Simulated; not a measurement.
# TiGa (P4/mmm): coupling and resistivity against added charge

Aim: follow the density of states, λ and the resistivity of TiGa (P4/mmm) as electrons are added or removed on a uniform background. The first relaxation steps of the session are not shown, so no cell shown is the starting entry, unless a step says so.

Method: DFT PBEsol, scalar-relativistic, plane waves, PAW; PAW set soft_1.

## 1. The cell after earlier relaxation steps

Symmetry: P4/mmm, No. 123, tetragonal system. The conventional cell has a = 2.773 Å, b = 2.773 Å, c = 3.928 Å, α = 90.00°, β = 90.00°, γ = 90.00°. Nearest to Ti lie 4 Ti at 2.77 Å and 8 Ga at 2.78 Å. Nearest to Ga lie 4 Ga at 2.77 Å and 8 Ti at 2.78 Å. Farther neighbours are not listed.

As a file:

```cif
data_structure
_symmetry_space_group_name_H-M 'P4/mmm'
_symmetry_Int_Tables_number 123
_cell_length_a 2.7730
_cell_length_b 2.7730
_cell_length_c 3.9278
_cell_angle_alpha 90.000
_cell_angle_beta 90.000
_cell_angle_gamma 90.000
_cell_volume 30.20
loop_
_atom_site_label
_atom_site_type_symbol
_atom_site_symmetry_multiplicity
_atom_site_Wyckoff_symbol
_atom_site_fract_x
_atom_site_fract_y
_atom_site_fract_z
_atom_site_occupancy
Ti1 Ti 1 d 0.50000 0.50000 0.50000 1
Ga1 Ga 1 a 0.00000 0.00000 0.00000 1
```

## 2. Relaxing tightly for phonons

Phonons are second derivatives about the minimum, so the remaining forces must be small: the thresholds are tightened. Earlier relaxation steps are not shown.

input.yaml reads:

```yaml
crystal:
  lattice:
    - [2.7729961639, 0.0, 0.0]
    - [0.0, 2.7729961639, 0.0]
    - [0.0, 0.0, 3.9277915857]
  atoms:
    - { symbol: Ti, position: [0.5, 0.5, 0.5] }
    - { symbol: Ga, position: [0.0, 0.0, 0.0] }
kpoints:
  mp_grid: { grid: [10, 10, 8] }
hamiltonian:
  xc: pbesol
  pseudopotentials: { kind: paw, paw: { folder: soft_1 }, xc_functional: pbe }
scf:
  occupations: { method: methfessel_paxton, width: 0.2 }
output:
  forces: true
  stress: true
  eigenvalues: true
relax:
  adjacent_minimum: "off"
  f_tol: 0.001
  max_steps: 60
  cell: { stress_tol: 0.01 }
```

Launch:

```
dft run input.yaml --threads 4 --pin off --max-ram 12288MiB --backend cpu --events-out ev --progress --plain --runs-dir out
```

Numbers of over 12 decimals in the logs are rounded to 6 here.

The program printed:

```text
[the first part of the log is left out]
  E_xc         = -180.090020
  E_vxc        = -203.683430  (∫ρ·V_xc dr)
  E_paw        = -2968.305087  (= ΣΔE_a)
  E_vpaw       = -578.799131  (= ΣTr[D̂ρ^β])
  E_aug_tail   = -0.000259  (compensation charges beyond the density's cutoff)
  E_ewald      = -2631.311126
  E_core_change = 1.002364  (= ΣΔE_core)
  E_smearing   = 0.004183  (= −TS)
  E_closure    = -0.000000  (closes the sum)
  Σ components = -6218.168156   (vs F -6218.168156, Δ=0.00e0)
--- Forces (eV/Å), atoms counted from 1 ---
  atom   1  Ti     0.00000000    -0.00000000     0.00000000
  atom   2  Ga     0.00000000     0.00000000     0.00000000
  max |Σ_I F_I| component: 4.97e-29 eV/Å
--- Stress (GPa, compression-positive) ---
        0.006078       0.000000       0.000000
        0.000000       0.006078       0.000000
        0.000000       0.000000       0.006195
  P = ⅓ Tr σ = 0.0061 GPa (0.061 kbar)
--- Band table (eV; the first three rows and the last of 105) ---
  k-point 0: bands = ["-42.4206", "-18.9610", "-18.4391", "-18.4391", "-0.8583", "-0.6665", "-0.4630", "-0.4630", "-0.4176", "3.5429", "12.2465", "13.0564", "13.5138", "16.2832", "16.2832", "17.3693", "20.8829"]
  k-point 1: bands = ["-42.4205", "-18.9654", "-18.4390", "-18.4390", "-0.8575", "-0.6615", "-0.4619", "-0.4619", "-0.4175", "3.6940", "11.4530", "13.0640", "13.8933", "16.1765", "16.1765", "17.3690", "21.5609"]
  k-point 2: bands = ["-42.4200", "-18.9760", "-18.4389", "-18.4389", "-0.8554", "-0.6495", "-0.4593", "-0.4593", "-0.4171", "4.1167", "10.1102", "13.0828", "14.2831", "15.9437", "15.9437", "17.3683", "23.2569"]
  k-point 104: bands = ["-42.2752", "-18.9286", "-18.9286", "-18.8418", "-0.7676", "-0.6126", "-0.6126", "-0.3827", "-0.2648", "10.9888", "11.1766", "11.1766", "13.7112", "16.1703", "18.3975", "18.4531", "19.1742"]
--- Relaxed structure (2 steps of the walk, 2 accepted, 1 SCFs on fresh bases) ---
  F+E_penalty+E_count = -6218.16815568 eV   max|allowed force component| = 2.564e-29 eV/Å   (the final SCF, on the basis selected at the relaxed cell)
  cell:  # Å, volume = 30.1975 Å³
    - [2.772817, 0, 0.0]
    - [0, 2.772817, 0.0]
    - [0.0, 0.0, 3.927614]
  atoms:
    - { symbol: Ti, position: [0.500000, 0.500000, 0.5] }
    - { symbol: Ga, position: [0.0, 0.0, 0.0] }
```

The job ended after 2.4 s (4 threads of Arm Neoverse V2, shared host; peak memory 0.44 GiB).

Little changed from the start: no atom moved by 0.005 Å and no cell edge by 0.1 %.

This step gave:

* pressure: 0.006117 GPa
* volume per atom: 15.10 Å³/atom
* metallic on mesh: yes
* gap on the k-mesh: 0 eV

The largest force is now zero by symmetry and the largest stress component 0.0062 GPa, small enough for phonons.

## 3. Resistivity: q 3×3×2, k 9×9×6, scattering 12×12×8

Phonons, couplings and the Boltzmann equation in one run.

input.yaml reads:

```yaml
crystal:
  lattice:
    - [2.7728167024, 0.0, 0.0]
    - [0.0, 2.7728167024, 0.0]
    - [0.0, 0.0, 3.9276135018]
  atoms:
    - { symbol: Ti, position: [0.5, 0.5, 0.5] }
    - { symbol: Ga, position: [0.0, 0.0, 0.0] }
kpoints:
  mp_grid: { grid: [9, 9, 6] }
hamiltonian:
  xc: pbesol
  pseudopotentials: { kind: paw, paw: { folder: soft_1 }, xc_functional: pbe }
scf:
  occupations: { method: methfessel_paxton, width: 0.2 }
output:
  eigenvalues: true
phonons:
  method: dfpt
  qmesh: [3, 3, 2]
  temperatures: { t_max: 1000, t_step: 50 }
  qpath:
    path:
      - [[0.0, 0.0, 0.0], [0.0, 0.5, 0.0], [0.5, 0.5, 0.0], [0.0, 0.0, 0.0], [0.0, 0.0, 0.5], [0.0, 0.5, 0.5], [0.5, 0.5, 0.5], [0.0, 0.0, 0.5]]
      - [[0.0, 0.5, 0.0], [0.0, 0.5, 0.5]]
      - [[0.5, 0.5, 0.0], [0.5, 0.5, 0.5]]
    npoints: 10
  electrical_resistivity:
    mesh: [12, 12, 8]
    temperatures: [20.0, 50.0, 77.0, 100.0, 150.0, 200.0, 300.0, 400.0, 600.0, 800.0]
```

The program printed:

```text
[...]
Crystal: 2 atoms, lattice volume = 30.198 Å³
Basis set: ecut = 420 eV, 593 PW (Γ), exchange–correlation on 40×40×54 points (8 copies of the dense FFT grid, shifted against one another)
Bands: 17, of which v1, the nominal top of the filled ones, is band 13 counted from 1 (12 counted from 0)
Symmetry: 16 space group operations
k-points: 60 of 486
[...]
SCF iter   1: F=—  HF=-6218.642386 eV  |F-HF|=—  |Δ(HF+E_count)|=         —  Δρ=5.44e-2  dr2=1.46e0  ethr=3.10e-3  ⟨swp⟩=4.4  Hψ=4096  notcnv=0
[...]
SCF iter  10: F=-6218.163596 eV  HF=-6218.163596 eV  |F-HF|=0.00e0  |Δ(HF+E_count)|=    0.00e0  S|Δr|=    0.00e0  Δρ=2.14e-8  dr2=4.38e-14  ethr=1.00e-12  ⟨swp⟩=5.1  Hψ=3862  notcnv=0
SCF 1 converged in 10 iterations: F = -6218.163596 eV  dr2 = 4.38e-14
[...]
phonons: the bands overlap, so this run is a metal and interpolates without the dipole-dipole term. If the crystal is really an insulator or semiconductor, its LO-TO splitting is missing
NSCF: frozen V_eff on 60 k-points
[...]
DFPT response loops at q = (0, 0, 0) (fractional): preconditioner auto → Kerker (q_TF=auto, 2.644 Å⁻¹) (partly filled bands, converged f_vac=0.000); β = 1.00, the filter's whole step (`scf.mixing.beta` (0.50) is not read by the response loops under this deck's `scf.mixing.preconditioner`; to damp them name `kerker` or `kerker_dos`, under which they read `scf.mixing.beta`, and type it under 1.00, their step now; both keys bind the ground state too); Broyden in place of MSR1
[...]
SCF iter   1: F=—  HF=-6218.642386 eV  |F-HF|=—  |Δ(HF+E_count)|=         —  Δρ=5.44e-2  dr2=1.46e0  ethr=3.10e-3  ⟨swp⟩=4.4  Hψ=4096  notcnv=0
[...]
SCF iter  10: F=-6218.163596 eV  HF=-6218.163596 eV  |F-HF|=1.82e-12  |Δ(HF+E_count)|=    0.00e0  S|Δr|=    0.00e0  Δρ=2.15e-8  dr2=4.32e-14  ethr=1.00e-12  ⟨swp⟩=3.0  Hψ=2273  notcnv=0
SCF 2 converged in 10 iterations: F = -6218.163596 eV  dr2 = 4.32e-14
[...]
SCF converged after 10 iterations
Stability not checked: this state was not tested for a lower state beside it, because cold or Methfessel-Paxton smearing, or corrected tetrahedra, fill the levels in a way that the test cannot read (fill_not_monotonic; see scf.lower_state_search)
Free energy (F): -6218.163596 eV
[...]
Internal energy: -6218.163962 eV  (E = F + TS)
E sigma→0 (E₀):  -6218.163687 eV
Entropy (-TS):   0.000366 eV (0.183 meV/atom)
Fermi energy:    13.944128 eV
[...]
--- Band table (eV; the first three rows and the last of 60) ---
  k-point 0: bands = [... 9 lower, 3.5426, 12.2484, 13.0526, 13.5132, 16.2872, 16.2872, 17.3656, 20.8850]
  k-point 1: bands = [... 9 lower, 3.8080, 11.0192, 13.0657, 14.0462, 16.1089, 16.1089, 17.3651, 22.0457]
  k-point 2: bands = [... 9 lower, 4.4932, 9.2574, 13.0924, 14.4533, 15.7993, 15.7993, 17.3640, 23.9349]
  k-point 59: bands = [... 9 lower, 10.5355, 11.0594, 11.2921, 14.3852, 16.1436, 17.6733, 17.7226, 18.7093]
--- Phonons (Γ-DFPT): 4 representative perturbations + reference (Σ response iterations 17) ---
  ASR residual: 6.502e-6 → 0.000e0 eV/Å²; symmetrization residual: 1.840e-7 eV/Å²
  ASR residual per site (eV/Å²): 3.80e-6 6.50e-6
  Γ frequencies (cm⁻¹): 0.00 0.00 0.00 201.41 201.41 266.32
--- Phonons (arbitrary-q DFPT): 6 irreducible q on the 3×3×2 mesh ---
  q = [0.0000, 0.0000, 0.0000] (star 1, of the zone-centre solve; hermiticity 4.97e-8, symmetrization 1.97e-12): -0.00 -0.00 0.00 201.41 201.41 266.32
  q = [0.0000, 0.0000, -0.5000] (star 1, 4 solved perturbations in 320 linear systems a pass and spin channel, the states on 100 of 486 k-point pairs; hermiticity 4.86e-14, symmetrization 8.43e-13): 131.15 131.15 175.99 177.44 177.44 191.19
  q = [0.0000, 0.3333, 0.0000] (star 4, 6 solved perturbations on 180 of 486 k-point pairs; hermiticity 3.55e-8, symmetrization 7.71e-13): 102.28 153.17 172.92 173.65 258.21 270.82
[...]
sum rule: each row above includes the acoustic sum rule's correction from the zone centre's row sums; it moved no ω² by more than (0.16 cm⁻¹)²
  mesh force constants: q→R imaginary residual 0.00e0; ASR residual 6.502e-6 → 0.000e0 eV/Å²; symmetrization residual 5.329e-15 eV/Å²
  interpolated dispersion: 93 rows × 6 modes
  density of states and harmonic sums: on the 24×24×16 q-mesh, interpolated from the force constants of a 3×3×2 supercell (no non-analytic term)
  largest difference from the sums on the solved wave vectors: F 3.23e-2 eV, S 4.66e-5 and C_V 1.43e-5 eV/K
  zero-point energy: 0.071919 eV/cell   skipped modes (ω ≤ 0): 3   left out of the sums: 5.43e-5 of the cell's modes: C_V's classical limit lies that fraction below 3 k_B per atom; for a crystal, a wire or a layer, F and S can be off by more, and a phonons.interpolated_qmesh denser along its periods is the remedy for the sampling
--- Electrical resistivity: potentials and phonons of a 3×3×2 supercell ---
  scattering by harmonic phonons alone, with no dipole-dipole term; scattering by other electrons, impurities, surfaces and spin disorder is left out, and so is spin–orbit coupling
  the resistivity is that of a variational response, whose dependence on the energy is improved iteratively
  at the Fermi level of each mesh (of a tensor a third of its trace):
           mesh   spin    states/(eV spin)  plasma energy (eV)         λ      λ_tr    ħω_log (meV)
        12×12×8                     0.6579              4.8104    0.3380    0.4174          19.681
          6×6×4                     0.7237              5.0868    0.3927    0.4650          19.100
  resistivity on the deck's mesh, µΩ·cm:
     T (K)       trace/3  mesh converged            xx            yy            zz    lowest order   relaxation time
     20.00     1.0573e-2              no     6.8848e-3     6.8849e-3     1.7950e-2       4.9593e-2         1.4551e-2
     50.00     6.2017e-1              no     3.4179e-1     3.4179e-1      1.1769e0        1.2519e0         5.9913e-1
     77.00      2.2226e0              no      1.2136e0      1.2136e0      4.2405e0        3.3445e0          1.9988e0
    100.00      4.0679e0              no      2.2556e0      2.2556e0      7.6925e0        5.4640e0          3.5912e0
    150.00      8.4888e0              no      4.8455e0      4.8455e0      1.5775e1        1.0291e1          7.4129e0
    200.00      1.2824e1              no      7.4404e0      7.4404e0      2.3591e1        1.5028e1          1.1186e1
    300.00      2.0998e1              no      1.2396e1      1.2396e1      3.8202e1        2.4107e1          1.8346e1
    400.00      2.8793e1              no      1.7199e1      1.7199e1      5.1979e1        3.2843e1          2.5221e1
    600.00      4.3785e1              no      2.6725e1      2.6725e1      7.7904e1        4.9684e1          3.8585e1
    800.00      5.8079e1              no      3.6265e1      3.6265e1      1.0171e2        6.5780e1          5.1547e1
  mean free path at 20 K (of a tensor a third of its trace): 16244 nm by what each carries, 11073 by the Fermi surface alone
[...]
the resistivity times a path that all electrons share, by the Fermi surface of the deck's mesh alone (a third of the trace): 1.057e-15 Ω·m²
  not converged in the mesh (λ; λ_tr; the resistivity at 20 K by 36.62 %; the resistivity at 50 K by 15.21 %; the resistivity at 77 K by 11.86 %; the resistivity at 100 K by 10.36 %; the resistivity at 150 K by 8.52 %; the resistivity at 200 K by 8.88 %; the resistivity at 300 K by 9.44 %; the resistivity at 400 K by 8.75 %; the resistivity at 600 K by 6.62 %; the resistivity at 800 K by 6.43 %): between neighbouring [...]
  vibrations of 18 cells: unjudged by the run; compare a larger repeat
  the changes of the potential over all sites missed a rigid shift's by 0.00 % (the site terms' by 0.06 %)
  at the force constants' own smearing the fine mesh and the k-points of their solves give squared frequencies that differ by 8.2 % of the larger at the most, at (0, 0, -0.5)
```

Elapsed: 2 min, on 4 threads; peak memory 1.6 GiB; 7.6 min of CPU time.

Reading the cycles: dr2 is the Hartree energy of the density residual (eV), the measure of convergence; HF is the Harris–Foulkes estimate of the energy, which meets the free energy F at convergence.

This step gave:

```
zero point energy                                                              : 0.07192 eV/cell
share of imaginary modes in the plain interpolation between solved wavevectors : 0
highest frequency, solved or plainly interpolated                              : 317.9 cm⁻¹
Debye temperature (second moment)                                              : 377 K
resistivity at 300 K                                                           : 21 μΩ cm, mean of the axes
coupling constant λ                                                            : 0.338
density of states at the Fermi level                                           : 0.6579 states/eV a spin and cell
log mean phonon energy ħω_log                                                  : 19.68 meV
transport coupling constant λ_tr                                               : 0.3172, 0.3172, 0.6179 (xx, yy, zz)
Drude plasma energy                                                            : 5.209, 5.209, 3.893 eV (xx, yy, zz)
resistivity times mean free path                                               : 8.688, 8.688, 14.33 × 10⁻¹⁶ Ω m² (xx, yy, zz)
second-moment phonon energy ħω₂                                                : 23.34 meV, from the broadened α²F curve
coupling λ by branch                                                           : 0.121, 0.0305, 0.0349, 0.0641, 0.0535, 0.0341 (branches by rank of frequency)
```

Solved on the 3×3×2 mesh alone; all other wavevectors are interpolated. Phonon branches along the path, in cm⁻¹:

```
    point  branch 1  branch 2  branch 3  branch 4  branch 5  branch 6
        Γ         0         0         0       201       201       266
  halfway        79       120       145       185       248       264
        X       139       145       191       196       245       293
  halfway       156       173       190       255       263       306
        M       171       171       189       279       318       318
  halfway       129       154       168       234       261       266
        Γ         0         0         0       201       201       266
  halfway        85        85       100       194       194       244
        Z       131       131       176       177       177       191
  halfway        97       134       160       167       222       252
        R        84       137       155       157       250       292
  halfway       109       167       178       236       237       293
        A       168       191       192       192       297       297
  halfway        94       156       168       223       230       259
        Z       131       131       176       177       177       191
jump to X       139       145       191       196       245       293
  halfway       138       147       150       175       250       292
        R        84       137       155       157       250       292
jump to M       171       171       189       279       318       318
  halfway       181       181       190       231       308       308
        A       168       191       192       192       297       297
```

The phonon branches as a text plot (rows in cm⁻¹):

```
    311 |         ******                                     **
    298 |      *** *   **                ********       *****  **
    285 |     *      *  **             **        *
    272 |*** *     ** *********       *      *    *          *
    258 |   **   **      *     *            *      *
    245 |     ***         *     *      *****      * *   ***** *
    232 |  *     *         *         **     *     ** *
    219 |                 * *    *  *      * *   * ** *
    205 |**     *          ****   * **        * *   ** *
    192 | **  **********       *** *         *****   ** *    ****
    179 |   **    **   ***        ***     * **   **   ** **  **
    166 |   **   * ***** *        * ***  ***  **  ******   *    *
    152 |     * ***     * *           **** *    *  **    ****
    139 |   *  **        *       *   ******  *   *   ** *****
    126 |  *  *           **      ***       *          *
    113 |    *            *      *  *                 *
     99 |  **              *    *    *     *      ****     *
     86 |                  **   *     *****                 *
     73 |                   *
     60 | **                *  *
     46 | *                  *
     33 |**                  *
     20 |*
      7 |                     *
         Γ     X     M        Γ   Z      R     A       Z|X R|M  A
```

The Eliashberg function α²F by phonon energy; read off at these points:

| phonon energy (meV) | α²F | α²F tr |
| --- | --- | --- |
| 2.0 | 0 | 0 |
| 3.0 | 1.8e-4 | 1.0e-4 |
| 4.0 | 7.7e-4 | 3.9e-4 |
| 5.0 | 0.00190 | 9.0e-4 |
| 6.0 | 0.00364 | 0.00194 |
| 7.0 | 0.00541 | 0.00361 |
| 8.0 | 0.00766 | 0.00601 |
| 9.0 | 0.0166 | 0.0188 |
| 10.0 | 0.0985 | 0.154 |
| 11.0 | 0.114 | 0.178 |
| 12.0 | 0.0882 | 0.129 |
| 13.0 | 0.0853 | 0.116 |
| 14.0 | 0.0807 | 0.103 |
| 15.0 | 0.0794 | 0.0953 |
| 16.0 | 0.0875 | 0.0994 |
| 17.0 | 0.0936 | 0.110 |
| 18.0 | 0.0881 | 0.104 |
| 19.0 | 0.132 | 0.149 |
| 19.9 | 0.188 | 0.194 |
| 20.0 | 0.182 | 0.190 |
| 21.0 | 0.151 | 0.154 |
| 22.0 | 0.102 | 0.123 |
| 23.0 | 0.124 | 0.154 |
| 23.4 | 0.128 | 0.157 |
| 24.0 | 0.0833 | 0.0967 |
| 25.0 | 0.0876 | 0.108 |
| 26.0 | 0.108 | 0.132 |
| 27.0 | 0.130 | 0.165 |
| 28.0 | 0.187 | 0.242 |
| 29.0 | 0.219 | 0.281 |
| 30.0 | 0.138 | 0.175 |
| 31.0 | 0.158 | 0.195 |
| 32.0 | 0.192 | 0.229 |
| 33.0 | 0.272 | 0.307 |
| 34.0 | 0.150 | 0.181 |
| 35.0 | 0.120 | 0.134 |
| 36.0 | 0.128 | 0.139 |
| 36.3 | 0.148 | 0.166 |
| 37.0 | 0.0963 | 0.108 |
| 38.0 | 0.0367 | 0.0395 |
| 39.0 | 0.0186 | 0.0186 |
| 40.0 | 0.00870 | 0.00765 |
| 41.0 | 9.7e-4 | 7.8e-4 |

Resistivity, by row:

| T (K) | ρ_xx (μΩ cm) | ρ_yy | ρ_zz | ρ by Ziman's lowest order, mean | ρ by relaxation times, mean | within 2 % of the coarser mesh |
| --- | --- | --- | --- | --- | --- | --- |
| 20 | 0.006885 | 0.006885 | 0.01795 | 0.04959 | 0.01455 | no |
| 50 | 0.3418 | 0.3418 | 1.177 | 1.252 | 0.5991 | no |
| 77 | 1.214 | 1.214 | 4.24 | 3.345 | 1.999 | no |
| 100 | 2.256 | 2.256 | 7.692 | 5.464 | 3.591 | no |
| 150 | 4.845 | 4.845 | 15.78 | 10.29 | 7.413 | no |
| 200 | 7.44 | 7.44 | 23.59 | 15.03 | 11.19 | no |
| 300 | 12.4 | 12.4 | 38.2 | 24.11 | 18.35 | no |
| 400 | 17.2 | 17.2 | 51.98 | 32.84 | 25.22 | no |
| 600 | 26.73 | 26.73 | 77.9 | 49.68 | 38.59 | no |
| 800 | 36.27 | 36.27 | 101.7 | 65.78 | 51.55 | no |

(Continued in part 2 of 4.)

[Logs are printed without paths, hosts, clocks, repeated set-up lines and the standing remarks that a program may print on its own settings, such as how far it seeks lower states.]

[Hosts, paths, dates, database ids (printed as entryN), source tags and the programs' standing remarks are cut or masked in the printed files.]
